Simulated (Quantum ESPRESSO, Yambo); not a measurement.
# Excitons of Si3N4 (Fd-3m): kernels and approximations, part 2 of 3

Aim: the absorption spectrum of Si3N4 (Fd-3m) with electron-hole interaction, and what each part of the kernel does.

Quantum ESPRESSO 7.5 and Yambo 5.3.0; PBE and many-body steps on it, plane waves. Known limits of the many-body steps: not at the basis limit; bindings not settled in the k mesh.

So far. Step 4 (Screening and self-energy, 4×4×4 mesh, 206 bands …): The gap on the mesh goes from 3.40 eV to 4.36 eV, a correction of +0.96 eV. Step 5 (Excitons): The lowest state lies at 4.030 eV, 0.373 eV under the direct gap.

## Step 6: Triplet (no exchange term)

Level of this step: Bethe-Salpeter equation on PBE with a scissors shift, plane waves, norm-conserving pseudopotentials (Yambo).

bse4.in

```
optics
bss
bse
em1s
dipoles
rim_cut
RandQpts= 1000000
RandGvec= 1 RL
Chimod= "HARTREE"
BSKmod= "SEX"
BSEmod= "resonant"
BSSmod= "d"
BSENGexx= 1 RL
BSENGBlk= 6 Ry
% BSEQptR
 1 | 1 |
%
% BSEBands
 21 | 36 |
%
% BEnRange
 0 | 8 | eV
%
% BDmRange
 0.1 | 0.1 | eV
%
BEnSteps= 161
% BLongDir
 1 | 0 | 0 |
%
% BndsRnXs
 1 | 112 |
%
NGsBlkXs= 6 Ry
% LongDrXs
 1 | 1 | 1 |
%
% KfnQP_E
 0.997 | 1.0 | 1.0 |
%
WRbsWF
```

Run with:

```console
> OMP_NUM_THREADS=2 mpirun -n 2 yambo -F bse4.in -J bse4,bse3_W -C bse4 > bse4.log
```

Output:

```text
 Yambo, version 5.3.0

 [02] CORE Variables Setup
 =========================

  [... cell, symmetries and grids as in the set-up ...]

  [02.05] Energies & Occupations
  ==============================

  [X] === General ===
  [X] Electronic Temperature                        :  0.000000  0.000000 [eV K]
  [X] Bosonic    Temperature                        :  0.000000  0.000000 [eV K]
  [X] Finite Temperature mode                       : no
  [X] El. density                                   :  0.54207E+24 [cm-3]
  [X] Fermi Level                                   :  10.95512 [eV]

  [X] === Gaps and Widths ===
  [X] Conduction Band Min                           :  3.398215 [eV]
  [X] Valence Band Max                              :  0.000000 [eV]
  [X] Filled Bands                                  :   32
  [X] Empty Bands                                   :   33  206
  [X] Direct Gap                                    :  3.406483 [eV]
  [X] Direct Gap localized at k                     :  1
  [X] Indirect Gap                                  :  3.398215 [eV]
  [X] Indirect Gap between kpts                     :   6   1
  [X] Last valence band width                       :  0.702966 [eV]
  [X] 1st conduction band width                     :  3.290624 [eV]

 [03] Transferred momenta grid and indexing
 ==========================================

 IBZ Q-points                                      :   8
 BZ  Q-points                                      :   64

 K/Q-points units:
 rlu = crystal or reduced units; cc = cartesian coordinates; iku = interal k-units

 Q [1]          [rlu]:  0.000000  0.000000  0.000000
 Q [2]          [rlu]:  0.22808E-16 -0.49479E-17  0.25000
 Q [3]          [rlu]: -0.45615E-16  0.98957E-17 -0.50000
[...]
[K+QP] === Gaps and Widths ===
  [K+QP] Conduction Band Min                        :  4.395215 [eV]
  [K+QP] Valence Band Max                           :  0.000000 [eV]
  [K+QP] Filled Bands                               :   32
  [K+QP] Empty Bands                                :   33  206
  [K+QP] Direct Gap                                 :  4.403483 [eV]
  [K+QP] Direct Gap localized at k                  :  1
  [K+QP] Indirect Gap                               :  4.395215 [eV]
  [K+QP] Indirect Gap between kpts                  :   6   1
  [K+QP] Last valence band width                    :  0.702966 [eV]
  [K+QP] 1st conduction band width                  :  3.290624 [eV]

  [coarse-grid] Minimum Bare Gap        [ev]:  3.398215
  [coarse-grid] Minimum Gap Correction  [ev]:  0.997000

  Eqp @ K [1]
  -18.71257 -15.44028 -14.51793 -14.51793 -14.51793 -13.55648 -13.55648 -13.55648
  -10.42078  -9.39526  -8.82248  -8.82248  -8.82248  -7.13887  -7.13887  -4.13563
  -4.135634 -4.135634 -2.285573 -2.285573 -2.285573 -1.848839 -1.848839 -1.848839
[...]
Eqp @ K [2]
[...]
Eqp @ K [3]
[...]
Eqp @ K [4]
[...]
Eqp @ K [5]
[...]
[... 2 further k-points ...]
  Eqp @ K [8]
[...]
12.87314  12.87314  12.95699  12.95699  13.58320  13.58320  13.71617  13.71617
   14.49953  14.49953  14.76261  14.76261  15.76894  15.76894  16.13196  16.13196

 [06] Dipoles
 ============

  [06.01] Setup: observables and procedures
  =========================================

  [WARNING] [r,Vnl^pseudo] included in position and velocity dipoles.

  [WARNING] In case H contains other non local terms, these are neglected

 [07] Static Dielectric Matrix
 =============================

    [08.01.05.02] Main kernel loop
    ==============================

    [08.01.05.03] Wave-Function Phases
    ==================================

    [BSE] WF phases found       :  46.89128 [o/o]

   [08.01.06] BSE solver(s) @q1
   ============================

   [08.01.07] Diago Solver @q1
   ===========================

 [11] Game Over & Game summary
```

The lowest triplet lies at 4.025 eV; without spin-orbit coupling triplets are dark, so no spectrum is read.

The program warns that the window of bands cuts a degenerate level, which breaks the symmetry of states and spectrum.

## Step 7: Beyond Tamm-Dancoff

bse5.in, as its differences from bse4.in of step 6:

```diff
@@ -10,5 +10,5 @@
 BSKmod= "SEX"
-BSEmod= "resonant"
+BSEmod= "coupling"
 BSSmod= "d"
-BSENGexx= 1 RL
+BSENGexx= 30 Ry
 BSENGBlk= 6 Ry
@@ -18,3 +18,3 @@
 % BSEBands
- 21 | 36 |
+ 25 | 36 |
 %
```

Run with:

```console
> OMP_NUM_THREADS=2 mpirun -n 2 yambo -F bse5.in -J bse5,bse3_W -C bse5 > bse5.log
```

Output:

```text
 Yambo, version 5.3.0

 [02] CORE Variables Setup
 =========================

  [... cell, symmetries and grids as in the set-up ...]

  [02.05] Energies & Occupations
  ==============================

  [X] === General ===
  [X] Electronic Temperature                        :  0.000000  0.000000 [eV K]
  [X] Bosonic    Temperature                        :  0.000000  0.000000 [eV K]
  [X] Finite Temperature mode                       : no
  [X] El. density                                   :  0.54207E+24 [cm-3]
  [X] Fermi Level                                   :  10.95512 [eV]

  [X] === Gaps and Widths ===
  [X] Conduction Band Min                           :  3.398215 [eV]
  [X] Valence Band Max                              :  0.000000 [eV]
  [X] Filled Bands                                  :   32
  [X] Empty Bands                                   :   33  206
  [X] Direct Gap                                    :  3.406483 [eV]
  [X] Direct Gap localized at k                     :  1
  [X] Indirect Gap                                  :  3.398215 [eV]
  [X] Indirect Gap between kpts                     :   6   1
  [X] Last valence band width                       :  0.702966 [eV]
  [X] 1st conduction band width                     :  3.290624 [eV]

 [03] Transferred momenta grid and indexing
 ==========================================

 IBZ Q-points                                      :   8
 BZ  Q-points                                      :   64

 K/Q-points units:
 rlu = crystal or reduced units; cc = cartesian coordinates; iku = interal k-units

 Q [1]          [rlu]:  0.000000  0.000000  0.000000
 Q [2]          [rlu]:  0.22808E-16 -0.49479E-17  0.25000
 Q [3]          [rlu]: -0.45615E-16  0.98957E-17 -0.50000
[...]
[K+QP] Valence Band Max                           :  0.000000 [eV]
  [K+QP] Filled Bands                               :   32
  [K+QP] Empty Bands                                :   33  206
  [K+QP] Direct Gap                                 :  4.403483 [eV]
  [K+QP] Direct Gap localized at k                  :  1
  [K+QP] Indirect Gap                               :  4.395215 [eV]
  [K+QP] Indirect Gap between kpts                  :   6   1
  [K+QP] Last valence band width                    :  0.702966 [eV]
  [K+QP] 1st conduction band width                  :  3.290624 [eV]

  [coarse-grid] Minimum Bare Gap        [ev]:  3.398215
  [coarse-grid] Minimum Gap Correction  [ev]:  0.997000

  Eqp @ K [1]
  -18.71257 -15.44028 -14.51793 -14.51793 -14.51793 -13.55648 -13.55648 -13.55648
  -10.42078  -9.39526  -8.82248  -8.82248  -8.82248  -7.13887  -7.13887  -4.13563
  -4.135634 -4.135634 -2.285573 -2.285573 -2.285573 -1.848839 -1.848839 -1.848839
[...]
Eqp @ K [2]
[...]
Eqp @ K [3]
[...]
Eqp @ K [4]
[...]
Eqp @ K [5]
[...]
[... 2 further k-points ...]
  Eqp @ K [8]
[...]
12.87314  12.87314  12.95699  12.95699  13.58320  13.58320  13.71617  13.71617
   14.49953  14.49953  14.76261  14.76261  15.76894  15.76894  16.13196  16.13196

 [06] Dipoles
 ============

  [06.01] Setup: observables and procedures
  =========================================

  [WARNING] [r,Vnl^pseudo] included in position and velocity dipoles.

  [WARNING] In case H contains other non local terms, these are neglected

 [07] Static Dielectric Matrix
 =============================

    [08.01.05.02] Main kernel loop
    ==============================

    [08.01.05.03] Wave-Function Phases
    ==================================

    [BSE] WF phases found       :  48.80642 [o/o]

   [08.01.06] BSE solver(s) @q1
   ============================

   [08.01.07] Diago Solver @q1
   ===========================

   [WARNING] Parallel non-herm diag not yet implemented. Switching to LK

 [11] Game Over & Game summary
```

This step gave:

- transitions in the window: 2048
- direct gap of the transition levels: 4.403 eV
- lowest state: 4.031 eV
- first strong exciton (over a fiftieth of the strongest listed): 4.032 eV
- binding of the lowest state below the direct gap: 0.3730 eV
- Coulomb term of one mesh cell: 0.4051 eV

The binding is 0.92 times the screened Coulomb term of one mesh cell (0.41 eV), so it is not shown settled.

The lowest state lies at 4.031 eV, 0.373 eV under the direct gap.

## Step 8: Finite momentum (q 2)

bse6.in

```
optics
bss
bse
em1s
dipoles
rim_cut
RandQpts= 1000000
RandGvec= 1 RL
Chimod= "HARTREE"
BSKmod= "SEX"
BSEmod= "resonant"
BSSmod= "d"
BSENGexx= 30 Ry
BSENGBlk= 6 Ry
% BSEQptR
 2 | 2 |
%
% BSEBands
 25 | 36 |
%
% BEnRange
 0 | 7 | eV
%
% BDmRange
 0.1 | 0.1 | eV
%
BEnSteps= 141
% BLongDir
 1 | 0 | 0 |
%
% BndsRnXs
 1 | 112 |
%
NGsBlkXs= 6 Ry
% LongDrXs
 1 | 1 | 1 |
%
% KfnQP_E
 0.997 | 1.0 | 1.0 |
%
WRbsWF
```

Run with:

```console
> OMP_NUM_THREADS=2 mpirun -n 2 yambo -F bse6.in -J bse6,bse3_W -C bse6 > bse6.log
```

Output:

```text
 Yambo, version 5.3.0

 [02] CORE Variables Setup
 =========================

  [... cell, symmetries and grids as in the set-up ...]

  [02.05] Energies & Occupations
  ==============================

  [X] === General ===
  [X] Electronic Temperature                        :  0.000000  0.000000 [eV K]
  [X] Bosonic    Temperature                        :  0.000000  0.000000 [eV K]
  [X] Finite Temperature mode                       : no
  [X] El. density                                   :  0.54207E+24 [cm-3]
[...]
[06] Dipoles
 ============

  [06.01] Setup: observables and procedures
  =========================================

  [WARNING] [r,Vnl^pseudo] included in position and velocity dipoles.

  [WARNING] In case H contains other non local terms, these are neglected

 [07] Static Dielectric Matrix
 =============================

    [08.01.05.02] Main kernel loop
    ==============================

    [08.01.05.03] Wave-Function Phases
    ==================================

    [BSE] WF phases found       :  48.80642 [o/o]

   [08.01.06] BSE solver(s) @q2
   ============================

   [08.01.07] Diago Solver @q2
   ===========================

 [11] Game Over & Game summary
```

This step gave:

| Property | Result |
| --- | --- |
| transitions in the window | 2048 |
| lowest state | 4.130 eV |
| first strong exciton (over a fiftieth of the strongest listed) | 4.143 eV |

The lowest state lies at 4.130 eV.

Longitudinal response along q; broadening 0.1 eV; transition window only; momentum transfer q number 2. Limits: finite bands, cutoff and mesh; exciton not shown settled in the k mesh. Table of ε₂ by photon energy; read off at these points:

| photon energy (eV) | BSE | no electron-hole interaction |
| --- | --- | --- |
| 0.00 | 0.00284 | 0.00243 |
| 0.20 | 0.00299 | 0.00255 |
| 0.40 | 0.00316 | 0.00269 |
| 0.60 | 0.00334 | 0.00283 |
| 0.80 | 0.00354 | 0.00298 |
| 1.00 | 0.00376 | 0.00315 |
| 1.20 | 0.00400 | 0.00333 |
| 1.40 | 0.00427 | 0.00353 |
| 1.60 | 0.00456 | 0.00375 |
| 1.80 | 0.00489 | 0.00399 |
| 2.00 | 0.00526 | 0.00425 |
| 2.20 | 0.00566 | 0.00454 |
| 2.40 | 0.00613 | 0.00487 |
| 2.60 | 0.00665 | 0.00523 |
| 2.80 | 0.00725 | 0.00563 |
| 3.00 | 0.00794 | 0.00609 |
| 3.20 | 0.00874 | 0.00661 |
| 3.40 | 0.00969 | 0.00720 |
| 3.60 | 0.0108 | 0.00789 |
| 3.80 | 0.0122 | 0.00869 |
| 4.00 | 0.0140 | 0.00963 |
| 4.20 | 0.0162 | 0.0108 |
| 4.40 | 0.0191 | 0.0122 |
| 4.60 | 0.0232 | 0.0139 |
| 4.80 | 0.0302 | 0.0164 |
| 5.00 | 0.0461 | 0.0194 |
| 5.20 | 0.0797 | 0.0242 |
| 5.40 | 0.175 | 0.0345 |
| 5.60 | 0.200 | 0.0578 |
| 5.80 | 0.398 | 0.106 |
| 5.90 | 0.507 | 0.124 |
| 6.00 | 0.433 | 0.160 |
| 6.20 | 0.296 | 0.283 |
| 6.40 | 0.423 | 0.369 |
| 6.60 | 0.606 | 0.188 |
| 6.80 | 0.789 | 0.299 |
| 7.00 | 1.51 | 0.370 |

## Step 9: Finite momentum (q 3)

bse7.in, as its differences from bse6.in of step 8:

```diff
@@ -15,3 +15,3 @@
 % BSEQptR
- 2 | 2 |
+ 3 | 3 |
 %
```

Run with:

```console
> OMP_NUM_THREADS=2 mpirun -n 2 yambo -F bse7.in -J bse7,bse3_W -C bse7 > bse7.log
```

Output:

```text
 Yambo, version 5.3.0

 [02] CORE Variables Setup
 =========================

  [... cell, symmetries and grids as in the set-up ...]

  [02.05] Energies & Occupations
  ==============================

  [X] === General ===
  [X] Electronic Temperature                        :  0.000000  0.000000 [eV K]
  [X] Bosonic    Temperature                        :  0.000000  0.000000 [eV K]
  [X] Finite Temperature mode                       : no
  [X] El. density                                   :  0.54207E+24 [cm-3]
[...]
[06] Dipoles
 ============

  [06.01] Setup: observables and procedures
  =========================================

  [WARNING] [r,Vnl^pseudo] included in position and velocity dipoles.

  [WARNING] In case H contains other non local terms, these are neglected

 [07] Static Dielectric Matrix
 =============================

    [08.01.05.02] Main kernel loop
    ==============================

    [08.01.05.03] Wave-Function Phases
    ==================================

    [BSE] WF phases found       :  48.80642 [o/o]

   [08.01.06] BSE solver(s) @q3
   ============================

   [08.01.07] Diago Solver @q3
   ===========================

 [11] Game Over & Game summary
```

Numbers from this step:

```
transitions in the window                                      : 2048
lowest state                                                   : 4.327 eV
first strong exciton (over a fiftieth of the strongest listed) : 4.342 eV
```

The lowest state lies at 4.327 eV.

Longitudinal response along q; broadening 0.1 eV; transition window only; momentum transfer q number 3. Limits: finite bands, cutoff and mesh; exciton not shown settled in the k mesh. The ε₂ by photon energy; read off at these points:

| photon energy (eV) | BSE | no electron-hole interaction |
| --- | --- | --- |
| 0.00 | 0.0011 | 9.6e-4 |
| 0.20 | 0.00116 | 0.00101 |
| 0.40 | 0.00122 | 0.00106 |
| 0.60 | 0.00129 | 0.00112 |
| 0.80 | 0.00136 | 0.00118 |
| 1.00 | 0.00145 | 0.00124 |
| 1.20 | 0.00154 | 0.00131 |
| 1.40 | 0.00164 | 0.00139 |
| 1.60 | 0.00174 | 0.00147 |
| 1.80 | 0.00186 | 0.00157 |
| 2.00 | 0.00200 | 0.00167 |
| 2.20 | 0.00215 | 0.00178 |
| 2.40 | 0.00231 | 0.00190 |
| 2.60 | 0.00250 | 0.00204 |
| 2.80 | 0.00272 | 0.00219 |
| 3.00 | 0.00296 | 0.00236 |
| 3.20 | 0.00324 | 0.00256 |
| 3.40 | 0.00358 | 0.00278 |
| 3.60 | 0.00397 | 0.00303 |
| 3.80 | 0.00445 | 0.00332 |
| 4.00 | 0.00507 | 0.00366 |
| 4.20 | 0.00616 | 0.00407 |
| 4.40 | 0.00770 | 0.00459 |
| 4.60 | 0.00793 | 0.00540 |
| 4.80 | 0.00971 | 0.00617 |
| 5.00 | 0.0145 | 0.00690 |
| 5.20 | 0.0238 | 0.0084 |
| 5.40 | 0.0233 | 0.0124 |
| 5.60 | 0.0410 | 0.0175 |
| 5.80 | 0.0978 | 0.0186 |
| 6.00 | 0.114 | 0.0294 |
| 6.20 | 0.126 | 0.0562 |
| 6.40 | 0.241 | 0.0747 |
| 6.50 | 0.302 | 0.0807 |
| 6.60 | 0.273 | 0.107 |
| 6.80 | 0.265 | 0.221 |
| 6.85 | 0.266 | 0.224 |
| 7.00 | 0.382 | 0.212 |

## Step 10: RPA with local fields (no direct term)

bse8.in

```
optics
bss
bse
em1s
dipoles
rim_cut
RandQpts= 1000000
RandGvec= 1 RL
Chimod= "HARTREE"
BSKmod= "HARTREE"
BSEmod= "resonant"
BSSmod= "h"
BSENGexx= 30 Ry
BSENGBlk= 6 Ry
% BSEQptR
 1 | 1 |
%
% BSEBands
 25 | 40 |
%
% BEnRange
 0 | 9 | eV
%
% BDmRange
 0.1 | 0.1 | eV
%
BEnSteps= 181
% BLongDir
 1 | 0 | 0 |
%
% BndsRnXs
 1 | 112 |
%
NGsBlkXs= 6 Ry
% LongDrXs
 1 | 1 | 1 |
%
% KfnQP_E
 0.997 | 1.0 | 1.0 |
%
BSHayTrs= -0.02
```

Run with:

```console
> OMP_NUM_THREADS=2 mpirun -n 2 yambo -F bse8.in -J bse8,bse3_W -C bse8 > bse8.log
```

Output:

```text
 Yambo, version 5.3.0

 [02] CORE Variables Setup
 =========================

  [... cell, symmetries and grids as in the set-up ...]

  [02.05] Energies & Occupations
  ==============================

  [X] === General ===
  [X] Electronic Temperature                        :  0.000000  0.000000 [eV K]
  [X] Bosonic    Temperature                        :  0.000000  0.000000 [eV K]
  [X] Finite Temperature mode                       : no
  [X] El. density                                   :  0.54207E+24 [cm-3]
[...]
===========================

  [08.02] BSE solver(s) @q1
  =========================

  [08.03] Haydock Solver in the optics basis @q1 using the hermitian scheme
  =========================================================================

  Accuracy (requested)      : -0.020000 [o/o]

  [WARNING] [EPS_extend] Possible inaccuracy in the EPS prolungation

  [WARNING] [EPS_extend] Possible inaccuracy in the EPS prolungation

  [WARNING] [EPS_extend] Possible inaccuracy in the EPS prolungation

  [WARNING] [EPS_extend] Possible inaccuracy in the EPS prolungation

  [WARNING] [EPS_extend] Possible inaccuracy in the EPS prolungation
  Iterations                :   58

 [11] Game Over & Game summary
```

This step gave:

```yaml
transitions_in_the_window: 4096
direct_gap_of_the_transition_levels: 4.403 eV
```

The ε₂ has structure finer than the step of the table below, so its rows give means over 0.25 eV, whole bins alone (the curve runs from 0 to 9 eV). Peaks (eV: height): BSE 8.050: 5.74, 8.800: 5.78; no electron-hole interaction 8.050: 6.39, 8.800: 6.59.

Field along x; broadening 0.1 eV; transition window only. Limits: finite bands, cutoff and mesh. Table of ε₂ by photon energy; means over each step:

| photon energy (eV) | BSE | no electron-hole interaction |
| --- | --- | --- |
| 0.25 | 0.00717 | 0.00740 |
| 0.50 | 0.00761 | 0.00786 |
| 0.75 | 0.00810 | 0.00837 |
| 1.00 | 0.00863 | 0.00893 |
| 1.25 | 0.00922 | 0.00955 |
| 1.50 | 0.00988 | 0.0102 |
| 1.75 | 0.0106 | 0.0110 |
| 2.00 | 0.0114 | 0.0119 |
| 2.25 | 0.0124 | 0.0129 |
| 2.50 | 0.0134 | 0.0140 |
| 2.75 | 0.0146 | 0.0153 |
| 3.00 | 0.0160 | 0.0168 |
| 3.25 | 0.0177 | 0.0185 |
| 3.50 | 0.0196 | 0.0206 |
| 3.75 | 0.0220 | 0.0232 |
| 4.00 | 0.0250 | 0.0265 |
| 4.25 | 0.0300 | 0.0318 |
| 4.50 | 0.0357 | 0.0380 |
| 4.75 | 0.0412 | 0.0443 |
| 5.00 | 0.0553 | 0.0603 |
| 5.25 | 0.0937 | 0.104 |
| 5.50 | 0.216 | 0.240 |
| 5.75 | 0.508 | 0.559 |
| 6.00 | 0.356 | 0.387 |
| 6.25 | 0.300 | 0.339 |
| 6.50 | 0.640 | 0.711 |
| 6.75 | 0.371 | 0.424 |
| 7.00 | 0.698 | 0.860 |
| 7.25 | 0.884 | 1.05 |
| 7.50 | 1.73 | 2.12 |
| 7.75 | 2.11 | 2.43 |
| 8.00 | 4.38 | 4.94 |
| 8.25 | 2.86 | 2.97 |
| 8.50 | 2.43 | 2.90 |
| 8.75 | 5.02 | 5.89 |

(Part 2 of 3 ends here.)

[Paths, hosts, dates, memory and timing lines, banners, echoed tables and standing remarks are left out of the program output.]

[Logs are printed without paths, hosts, clocks, repeated set-up lines and the standing remarks that a program may print on its own settings, such as how far it seeks lower states.]

[Runs of the session that timed out or met a known fault of the program may be left out.]

[Hosts, paths, dates, database ids (printed as entryN), source tags and the programs' standing remarks are cut or masked in the printed files.]
